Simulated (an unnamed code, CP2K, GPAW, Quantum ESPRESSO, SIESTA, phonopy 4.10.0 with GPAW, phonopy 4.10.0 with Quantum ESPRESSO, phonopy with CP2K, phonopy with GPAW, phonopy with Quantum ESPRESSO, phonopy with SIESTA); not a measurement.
# Zr (Zirconium): modes at Γ in several programs, part 2 of 3

Is this structure of Zr (Zirconium) stable at the zone centre, and do the programs agree?

unnamed code; DFT PBE, scalar-relativistic, plane waves, PAW (first level; the others are named where they enter).

So far, highest optical zone-centre mode (no LO-TO term) (cm⁻¹): step 5 (linear response in the unnamed code) 155.

### Step 6. Relaxing the cell, Quantum ESPRESSO PBE

A level has its own equilibrium cell, which is sought here; levels that aren't relaxed below take the first one's cell. Plane waves with GBRV ultrasoft potentials: the basis doesn't move with the atoms and converges with the cutoff.

This step: DFT PBE, plane waves, GBRV ultrasoft pseudopotentials (Quantum ESPRESSO 7.5).

The input, relax.py:

```python
import os
import numpy as np
from ase.io import read, write
from ase.calculators.espresso import Espresso, EspressoProfile
from ase.constraints import FixSymmetry
from ase.optimize import BFGS
from ase.filters import FrechetCellFilter

def calculator(label):
    return Espresso(profile=EspressoProfile(command='mpirun -n 4 pw.x -nk 4', pseudo_dir=os.path.abspath('pseudo')), directory=label,
                    pseudopotentials={'Zr': 'Zr.upf'}, kpts=(15, 15, 8),
                    input_data=dict(ecutwfc=54.0, ecutrho=324.0, occupations='smearing', smearing='fd', degauss=0.00735, conv_thr=1e-10,
                                    mixing_beta=0.7, electron_maxstep=200, tprnfor=True, tstress=True))

atoms = read('POSCAR')
atoms.set_constraint(FixSymmetry(atoms, symprec=1e-3))
atoms.calc = calculator('relax')
opt = BFGS(FrechetCellFilter(atoms), trajectory='relax.traj')
if not opt.run(fmax=0.002, steps=80):
    raise RuntimeError('relaxation not converged')
print('cell', atoms.cell.cellpar().round(4), 'volume per atom', round(atoms.get_volume() / len(atoms), 4))
```

The input, POSCAR:

```
Zr
 1.0000000000000000
     3.2317805790864385   -0.0000000000288585    0.0000000000000000
    -1.6158902895182270    2.7988040809604691    0.0000000000000000
     0.0000000000000000    0.0000000000000000    5.1701785467040864
 Zr 
   2
Direct
  0.3333333333333333  0.6666666666666666  0.2500000000000000
  0.6666666666666665  0.3333333333333333  0.7500000000000000
```

Started as:

```console
$ python relax.py
```

The program printed:

```text
[clock times left out]
Step          Energy          fmax
BFGS:    0    -2698.123548        0.024796
BFGS:    1    -2698.123557        0.020806
BFGS:    2    -2698.123584        0.008488
BFGS:    3    -2698.123586        0.007134
BFGS:    4    -2698.123588        0.001525
cell [  3.2301   3.2301   5.1779  90.      90.     120.    ] volume per atom 23.3934
```

Relaxation path:

| step | energy less that of the first step (eV) | volume (Å³) |
| --- | --- | --- |
| 1 | 0.0000 | 46.76 |
| 2 | 0.0000 | 46.77 |
| 3 | 0.0000 | 46.81 |
| 4 | 0.0000 | 46.80 |
| 5 | 0.0000 | 46.79 |

```csv
"conventional cell, symmetrised",before,after,change
a (Å),3.232,3.230,-0.1 %
b (Å),3.232,3.230,-0.1 %
c (Å),5.170,5.178,+0.1 %
volume (Å³/atom),23.38,23.39,+0.0 %
```

The relaxed structure:

```cif
data_structure
_symmetry_space_group_name_H-M 'P 1'
_symmetry_Int_Tables_number 1
_cell_length_a 3.2301
_cell_length_b 3.2301
_cell_length_c 5.1779
_cell_angle_alpha 90.000
_cell_angle_beta 90.000
_cell_angle_gamma 120.000
_cell_volume 46.79
loop_
_atom_site_label
_atom_site_type_symbol
_atom_site_fract_x
_atom_site_fract_y
_atom_site_fract_z
_atom_site_occupancy
Zr1 Zr 0.33333 0.66667 0.25000 1
Zr2 Zr 0.66667 0.33333 0.75000 1
```

Worked out from the results:

- volume per atom: 23.39 Å³

Its volume is that of the first level within 0.05 %. The cutoff is raised for this step, since the stress converges more slowly than the forces and a low one would shrink the cell.

### Step 7. Displaced cells, Quantum ESPRESSO PBE (own cell)

At the zone centre all cells move alike, so single atoms of the unit cell are moved, by 0.03 Å along the few directions that symmetry leaves unlike.

The input, forces.py:

```python
import os
import numpy as np
from ase.io import read, write
from ase.calculators.espresso import Espresso, EspressoProfile
from glob import glob

def calculator(label):
    return Espresso(profile=EspressoProfile(command='mpirun -n 4 pw.x -nk 4', pseudo_dir=os.path.abspath('pseudo')), directory=label,
                    pseudopotentials={'Zr': 'Zr.upf'}, kpts=(15, 15, 8),
                    input_data=dict(ecutwfc=40.0, ecutrho=240.0, occupations='smearing', smearing='fd', degauss=0.00735, conv_thr=1e-10,
                                    mixing_beta=0.7, electron_maxstep=200, tprnfor=True, tstress=False))

forces = []
for name in sorted(glob('POSCAR-*')):
    atoms = read(name, format='vasp')
    atoms.calc = calculator(name.replace('POSCAR', 'disp'))
    forces.append(atoms.get_forces())
    print(name, 'energy', round(atoms.get_potential_energy(), 6), 'eV  largest force', round(float(abs(forces[-1]).max()), 5), 'eV/A', flush=True)
np.save('forces.npy', np.array(forces))
```

The input, POSCAR:

```
Zr
 1.0000000000000000
     3.2301135799603999    0.0000000000000000    0.0000000000000000
    -1.6150567899802000    2.7973604173548035    0.0000000000000000
     0.0000000000000000    0.0000000000000000    5.1779311999999988
 Zr 
   2
Direct
  0.3333333333333334  0.6666666666666667  0.2500000000000000
  0.6666666666666666  0.3333333333333334  0.7499999999999999
```

The input, displace.py:

```python
import phonopy
from phonopy.interface.calculator import read_crystal_structure, write_supercells_with_displacements

cell, info = read_crystal_structure('POSCAR', interface_mode='vasp')
ph = phonopy.Phonopy(cell, supercell_matrix=[1, 1, 1], primitive_matrix='P')
ph.generate_displacements(distance=0.03)
write_supercells_with_displacements('vasp', ph.supercell, ph.supercells_with_displacements)
ph.save('phonopy_disp.yaml')
print(len(ph.supercells_with_displacements), 'displaced supercells of', len(ph.supercell), 'atoms')
```

Started as:

```console
$ python displace.py
$ python forces.py
```

The program printed:

```text
POSCAR-001 energy -2698.121082 eV  largest force 0.10161 eV/A
```

Hardware: 4 MPI ranks.

The largest force component is 0.10 eV/Å. The forces are taken at 40 Ry, well under the cutoff of the relaxation, so they carry a larger basis error.

### Step 8. From forces to phonons, Quantum ESPRESSO PBE (own cell)

Forces over shifts give the constants, symmetry fills in the rest, and the drift of the forces is removed so that the acoustic modes vanish at Γ.

The input, phonons.py:

```python
import numpy as np
import phonopy

ph = phonopy.load('phonopy_disp.yaml', produce_fc=False, is_nac=False)
f = np.load('forces.npy')
ph.forces = f - f.mean(axis=1, keepdims=True)
ph.produce_force_constants()
ph.symmetrize_force_constants()
ph.run_qpoints([[0, 0, 0]])
print('THz', np.round(ph.qpoints.frequencies[0], 3))
ph.set_irreps([0, 0, 0], degeneracy_tolerance=0.05)
ph.show_irreps()
```

Started as:

```console
$ python phonons.py
```

The program printed:

```text
THz [0.    0.    0.    2.114 2.114 4.625]

-------------------------------
  Irreducible representations
-------------------------------
q-point: [0. 0. 0.]
Point group: 6/mmm
Point group at q-point: 6/mmm

Original rotation matrices:

     1         2         3         4         5         6
 --------  --------  --------  --------  --------  --------
  1  0  0  -1  0  0   1 -1  0  -1  1  0   0 -1  0   0  1  0
  0  1  0   0 -1  0   1  0  0  -1  0  0   1 -1  0  -1  1  0
  0  0  1   0  0 -1   0  0  1   0  0 -1   0  0  1   0  0 -1

     7         8         9        10        11        12
 --------  --------  --------  --------  --------  --------
 -1  0  0   1  0  0  -1  1  0   1 -1  0   0  1  0   0 -1  0
  0 -1  0   0  1  0  -1  0  0   1  0  0  -1  1  0   1 -1  0
  0  0  1   0  0 -1   0  0  1   0  0 -1   0  0  1   0  0 -1

    13        14        15        16        17        18
 --------  --------  --------  --------  --------  --------
  0 -1  0   0  1  0  -1  0  0   1  0  0  -1  1  0   1 -1  0
 -1  0  0   1  0  0  -1  1  0   1 -1  0   0  1  0   0 -1  0
  0  0 -1   0  0  1   0  0 -1   0  0  1   0  0 -1   0  0  1

    19        20        21        22        23        24
 --------  --------  --------  --------  --------  --------
  0  1  0   0 -1  0   1  0  0  -1  0  0   1 -1  0  -1  1  0
  1  0  0  -1  0  0   1 -1  0  -1  1  0   0 -1  0   0  1  0
  0  0 -1   0  0  1   0  0 -1   0  0  1   0  0 -1   0  0  1

Transformation matrix:

 1.000  0.000  0.000
 0.000  1.000  0.000
 0.000  0.000  1.000

Rotation matrices after transformation matrix:

     E         i        C6        S3        C3        S6
 --------  --------  --------  --------  --------  --------
  1  0  0  -1  0  0   1 -1  0  -1  1  0   0 -1  0   0  1  0
  0  1  0   0 -1  0   1  0  0  -1  0  0   1 -1  0  -1  1  0
  0  0  1   0  0 -1   0  0  1   0  0 -1   0  0  1   0  0 -1

    C2        sgh       C3        S6        C6        S3
 --------  --------  --------  --------  --------  --------
 -1  0  0   1  0  0  -1  1  0   1 -1  0   0  1  0   0 -1  0
  0 -1  0   0  1  0  -1  0  0   1  0  0  -1  1  0   1 -1  0
  0  0  1   0  0 -1   0  0  1   0  0 -1   0  0  1   0  0 -1

   C2''       sgv       C2'       sgd      C2''       sgv
 --------  --------  --------  --------  --------  --------
  0 -1  0   0  1  0  -1  0  0   1  0  0  -1  1  0   1 -1  0
 -1  0  0   1  0  0  -1  1  0   1 -1  0   0  1  0   0 -1  0
  0  0 -1   0  0  1   0  0 -1   0  0  1   0  0 -1   0  0  1

    C2'       sgd      C2''       sgv       C2'       sgd
 --------  --------  --------  --------  --------  --------
  0  1  0   0 -1  0   1  0  0  -1  0  0   1 -1  0  -1  1  0
  1  0  0  -1  0  0   1 -1  0  -1  1  0   0 -1  0   0  1  0
  0  0 -1   0  0  1   0  0 -1   0  0  1   0  0 -1   0  0  1

Character table:

  1 (  -0.000): Not found. Try adjusting tolerance value in IRREPS.
    ( 3,   0.0) ( 3, 180.0) ( 2,   0.0) ( 2, 180.0) ( 0,   0.0) ( 0,   0.0)
    ( 1, 180.0) ( 1,   0.0) ( 0,   0.0) ( 0,   0.0) ( 2,   0.0) ( 2, 180.0)
    ( 1, 180.0) ( 1,   0.0) ( 1, 180.0) ( 1,   0.0) ( 1, 180.0) ( 1,   0.0)
    ( 1, 180.0) ( 1,   0.0) ( 1, 180.0) ( 1,   0.0) ( 1, 180.0) ( 1,   0.0)

  4 (   2.114): E2g
    ( 2,   0.0) ( 2,   0.0) ( 1, 180.0) ( 1, 180.0) ( 1, 180.0) ( 1, 180.0)
    ( 2,   0.0) ( 2,   0.0) ( 1, 180.0) ( 1, 180.0) ( 1, 180.0) ( 1, 180.0)
    ( 0,   0.0) ( 0,   0.0) ( 0,   0.0) ( 0,   0.0) ( 0,   0.0) ( 0,   0.0)
    ( 0,   0.0) ( 0,   0.0) ( 0,   0.0) ( 0,   0.0) ( 0,   0.0) ( 0,   0.0)

  6 (   4.625): B1g
    ( 1,   0.0) ( 1,   0.0) ( 1, 180.0) ( 1, 180.0) ( 1,   0.0) ( 1,   0.0)
    ( 1, 180.0) ( 1, 180.0) ( 1,   0.0) ( 1,   0.0) ( 1, 180.0) ( 1, 180.0)
    ( 1, 180.0) ( 1, 180.0) ( 1,   0.0) ( 1,   0.0) ( 1, 180.0) ( 1, 180.0)
    ( 1,   0.0) ( 1,   0.0) ( 1, 180.0) ( 1, 180.0) ( 1,   0.0) ( 1,   0.0)
```

Numbers from this step:

```yaml
highest_optical_zone_centre_mode_no_lo_to_term: 154.3 cm⁻¹
lowest_optical_zone_centre_mode: 70.51 cm⁻¹
```

No LO-TO term; unit eigenvectors of the mass-weighted matrix. Modes at Γ:

```
mode  frequency (cm⁻¹)
   1               0.0
   2               0.0
   3               0.0
   4              70.5
   5              70.5
   6             154.3
```

The highest optical mode goes from 154.7 cm⁻¹ in the first level to 154.3 cm⁻¹ in its own cell, of the same volume.

### Step 9. The two compared: unnamed-code PBE and Quantum ESPRESSO PBE GBRV ultrasoft 40 (own cell)

Modes are matched by rank at each shared wavevector, so modes of unlike symmetry can be paired where their order differs.

Numbers from this step:

| Property | Result |
| --- | --- |
| root-mean-square difference | 0.28 cm⁻¹ |
| largest difference | 0.46 cm⁻¹ |

Mode numbers are those of the first run; the acoustic modes at Γ are left out. Frequencies side by side, by row:

```csv
q (reciprocal lattice),mode,unnamed-code PBE (cm⁻¹),Quantum ESPRESSO PBE GBRV ultrasoft 40 (own cell) (cm⁻¹)
0 0 0,4,70.63,70.51
0 0 0,5,70.63,70.51
0 0 0,6,154.7,154.3
```

The largest difference on the solved modes is 0.46 cm⁻¹, 0.30 % of the first level's highest frequency.

### Step 10. Forces on displaced atoms, GPAW PBE

Plane waves don't move with the atoms and converge with the cutoff; the PAW setups add fixed atomic parts.

This step: DFT PBE, scalar-relativistic, plane waves, GPAW PAW setups (GPAW 26.7.0).

The input, forces.py:

```python
import os
import numpy as np
from ase.io import read, write
from gpaw import GPAW, PW, FermiDirac
from glob import glob
from ase.parallel import parprint, world

def calculator(label):
    return GPAW(mode=PW(500), xc='PBE', kpts={'size': (15, 15, 8), 'gamma': True}, occupations=FermiDirac(0.1),
                convergence={'forces': 1e-4, 'density': 1e-7}, maxiter=200, txt=label + '.txt')

forces = []
for name in sorted(glob('POSCAR-*')):
    atoms = read(name, format='vasp')
    atoms.calc = calculator(name.replace('POSCAR', 'disp'))
    forces.append(atoms.get_forces())
    parprint(name, 'energy', round(atoms.get_potential_energy(), 6), 'eV  largest force', round(float(abs(forces[-1]).max()), 5), 'eV/A', flush=True)
if world.rank == 0:
    np.save('forces.npy', np.array(forces))
```

The input, POSCAR:

```
Zr
 1.0000000000000000
     3.2317805790864385   -0.0000000000288585    0.0000000000000000
    -1.6158902895182270    2.7988040809604691    0.0000000000000000
     0.0000000000000000    0.0000000000000000    5.1701785467040864
 Zr 
   2
Direct
  0.3333333333333333  0.6666666666666666  0.2500000000000000
  0.6666666666666665  0.3333333333333333  0.7500000000000000
```

displace.py is that of step 7.

Started as:

```console
$ python displace.py
$ mpirun -n 4 gpaw python forces.py
```

The program printed:

```text
POSCAR-001 energy -14.79334 eV  largest force 0.10109 eV/A
```

Worked out from the results:

* net force left over, by displaced cell: 1.00e-5 eV/Å

The largest force component is 0.10 eV/Å.

### Step 11. Force constants by phonopy, GPAW PBE

phonons.py is that of step 8.

Started as:

```console
$ python phonons.py
```

The program printed:

```text
THz [0.    0.    0.    2.132 2.132 4.614]

-------------------------------
  Irreducible representations
-------------------------------
q-point: [0. 0. 0.]
Point group: 6/mmm
Point group at q-point: 6/mmm

Original rotation matrices:

     1         2         3         4         5         6
 --------  --------  --------  --------  --------  --------
  1  0  0  -1  0  0   1 -1  0  -1  1  0   0 -1  0   0  1  0
  0  1  0   0 -1  0   1  0  0  -1  0  0   1 -1  0  -1  1  0
  0  0  1   0  0 -1   0  0  1   0  0 -1   0  0  1   0  0 -1

     7         8         9        10        11        12
 --------  --------  --------  --------  --------  --------
 -1  0  0   1  0  0  -1  1  0   1 -1  0   0  1  0   0 -1  0
  0 -1  0   0  1  0  -1  0  0   1  0  0  -1  1  0   1 -1  0
  0  0  1   0  0 -1   0  0  1   0  0 -1   0  0  1   0  0 -1

    13        14        15        16        17        18
 --------  --------  --------  --------  --------  --------
  0 -1  0   0  1  0  -1  0  0   1  0  0  -1  1  0   1 -1  0
 -1  0  0   1  0  0  -1  1  0   1 -1  0   0  1  0   0 -1  0
  0  0 -1   0  0  1   0  0 -1   0  0  1   0  0 -1   0  0  1

    19        20        21        22        23        24
 --------  --------  --------  --------  --------  --------
  0  1  0   0 -1  0   1  0  0  -1  0  0   1 -1  0  -1  1  0
  1  0  0  -1  0  0   1 -1  0  -1  1  0   0 -1  0   0  1  0
  0  0 -1   0  0  1   0  0 -1   0  0  1   0  0 -1   0  0  1

Transformation matrix:

 1.000  0.000  0.000
 0.000  1.000  0.000
 0.000  0.000  1.000

Rotation matrices after transformation matrix:

     E         i        C6        S3        C3        S6
 --------  --------  --------  --------  --------  --------
  1  0  0  -1  0  0   1 -1  0  -1  1  0   0 -1  0   0  1  0
  0  1  0   0 -1  0   1  0  0  -1  0  0   1 -1  0  -1  1  0
  0  0  1   0  0 -1   0  0  1   0  0 -1   0  0  1   0  0 -1

    C2        sgh       C3        S6        C6        S3
 --------  --------  --------  --------  --------  --------
 -1  0  0   1  0  0  -1  1  0   1 -1  0   0  1  0   0 -1  0
  0 -1  0   0  1  0  -1  0  0   1  0  0  -1  1  0   1 -1  0
  0  0  1   0  0 -1   0  0  1   0  0 -1   0  0  1   0  0 -1

   C2''       sgv       C2'       sgd      C2''       sgv
 --------  --------  --------  --------  --------  --------
  0 -1  0   0  1  0  -1  0  0   1  0  0  -1  1  0   1 -1  0
 -1  0  0   1  0  0  -1  1  0   1 -1  0   0  1  0   0 -1  0
  0  0 -1   0  0  1   0  0 -1   0  0  1   0  0 -1   0  0  1

    C2'       sgd      C2''       sgv       C2'       sgd
 --------  --------  --------  --------  --------  --------
  0  1  0   0 -1  0   1  0  0  -1  0  0   1 -1  0  -1  1  0
  1  0  0  -1  0  0   1 -1  0  -1  1  0   0 -1  0   0  1  0
  0  0 -1   0  0  1   0  0 -1   0  0  1   0  0 -1   0  0  1

Character table:

  1 (  -0.000): Not found. Try adjusting tolerance value in IRREPS.
    ( 3,   0.0) ( 3, 180.0) ( 2,   0.0) ( 2, 180.0) ( 0,   0.0) ( 0,   0.0)
    ( 1, 180.0) ( 1,   0.0) ( 0,   0.0) ( 0,   0.0) ( 2,   0.0) ( 2, 180.0)
    ( 1, 180.0) ( 1,   0.0) ( 1, 180.0) ( 1,   0.0) ( 1, 180.0) ( 1,   0.0)
    ( 1, 180.0) ( 1,   0.0) ( 1, 180.0) ( 1,   0.0) ( 1, 180.0) ( 1,   0.0)

  4 (   2.132): E2g
    ( 2,   0.0) ( 2,   0.0) ( 1, 180.0) ( 1, 180.0) ( 1, 180.0) ( 1, 180.0)
    ( 2,   0.0) ( 2,   0.0) ( 1, 180.0) ( 1, 180.0) ( 1, 180.0) ( 1, 180.0)
    ( 0,   0.0) ( 0,   0.0) ( 0,   0.0) ( 0,   0.0) ( 0,   0.0) ( 0,   0.0)
    ( 0,   0.0) ( 0,   0.0) ( 0,   0.0) ( 0,   0.0) ( 0,   0.0) ( 0,   0.0)

  6 (   4.614): B1g
    ( 1,   0.0) ( 1,   0.0) ( 1, 180.0) ( 1, 180.0) ( 1,   0.0) ( 1,   0.0)
    ( 1, 180.0) ( 1, 180.0) ( 1,   0.0) ( 1,   0.0) ( 1, 180.0) ( 1, 180.0)
    ( 1, 180.0) ( 1, 180.0) ( 1,   0.0) ( 1,   0.0) ( 1, 180.0) ( 1, 180.0)
    ( 1,   0.0) ( 1,   0.0) ( 1, 180.0) ( 1, 180.0) ( 1,   0.0) ( 1,   0.0)
```

Worked out from the results:

```
highest optical zone-centre mode (no LO-TO term) : 153.9 cm⁻¹
lowest optical zone-centre mode                  : 71.11 cm⁻¹
```

No LO-TO term; unit eigenvectors of the mass-weighted matrix. Modes at Γ:

| mode | frequency (cm⁻¹) |
| --- | --- |
| 1 | 0.0 |
| 2 | 0.0 |
| 3 | 0.0 |
| 4 | 71.1 |
| 5 | 71.1 |
| 6 | 153.9 |

The highest optical mode goes from 154.7 cm⁻¹ in the first level to 153.9 cm⁻¹ in the same cell.

### Step 12. Side by side: unnamed-code PBE and GPAW PBE 500

Modes are paired by rank here, not by symmetry.

Numbers from this step:

| Property | Result |
| --- | --- |
| root-mean-square difference | 0.61 cm⁻¹ |
| largest difference | 0.81 cm⁻¹ |

Mode numbers are those of the first run; the acoustic modes at Γ are left out. Frequencies side by side, by row:

```csv
q (reciprocal lattice),mode,unnamed-code PBE (cm⁻¹),GPAW PBE 500 (cm⁻¹)
0 0 0,4,70.63,71.11
0 0 0,5,70.63,71.11
0 0 0,6,154.7,153.9
```

The largest difference on the solved modes is 0.81 cm⁻¹, 0.52 % of the first level's highest frequency.

### Step 13. Forces on displaced atoms, SIESTA PBE DZP

Strictly confined atomic orbitals (DZP) keep the basis small; forces then carry an error of the basis and a ripple from the real-space grid.

This step: DFT PBE, numerical atomic orbitals (DZP), PseudoDojo norm-conserving pseudopotentials converted to PSML (SIESTA 5.4.2).

The input, forces.py:

```python
import os
import numpy as np
from ase.io import read, write
from ase.units import Rydberg
from ase.calculators.siesta import Siesta
from ase.calculators.siesta.parameters import Species
from glob import glob

def calculator(label):
    return Siesta(label='siesta', directory=label, command='mpirun -n 4 siesta < PREFIX.fdf > PREFIX.out', xc='PBE', basis_set='DZP',
                  energy_shift=0.01 * Rydberg, mesh_cutoff=800 * Rydberg, spin='non-polarized', pseudo_path=os.path.abspath('pseudo'), symlink_pseudos=True,
                  species=[Species(symbol=e, basis_set='DZP', pseudopotential=e + '.psml') for e in ['Zr']],
                  fdf_arguments={'kgrid.MonkhorstPack': ['15 0 0 0.0', '0 15 0 0.0', '0 0 8 0.0'], 'SCF.DM.Tolerance': 1e-6, 'MaxSCFIterations': 200, 'SCF.MustConverge': True,
                                 'ElectronicTemperature': '0.1 eV', 'SCF.Mixer.Weight': 0.2, 'SCF.Mixer.History': 8, 'Diag.ParallelOverK': True,
                                 'Grid.CellSampling': ['0.5 0.5 0.0', '0.5 0.0 0.5', '0.0 0.5 0.5']})

forces = []
for name in sorted(glob('POSCAR-*')):
    atoms = read(name, format='vasp')
    atoms.calc = calculator(name.replace('POSCAR', 'disp'))
    forces.append(atoms.get_forces())
    print(name, 'energy', round(atoms.get_potential_energy(), 6), 'eV  largest force', round(float(abs(forces[-1]).max()), 5), 'eV/A', flush=True)
np.save('forces.npy', np.array(forces))
```

POSCAR is that of step 10.

displace.py is that of step 10.

Started as:

```console
$ python displace.py
$ python forces.py
```

The program printed:

```text
POSCAR-001 energy -2753.612807 eV  largest force 0.11958 eV/A
```

Numbers from this step:

| Item | Value |
| --- | --- |
| net force left over, by displaced cell | 9.00e-5 eV/Å |

The largest force component is 0.12 eV/Å.

(Continued in part 3 of 3.)

[Host names and launcher messages were left out of these logs when they were recorded.]

[Logs are printed without paths, hosts, clocks, repeated set-up lines and the standing remarks that a program may print on its own settings, such as how far it seeks lower states.]

[Hosts, paths, dates, database ids (printed as entryN), source tags and the programs' standing remarks are cut or masked in the printed files.]
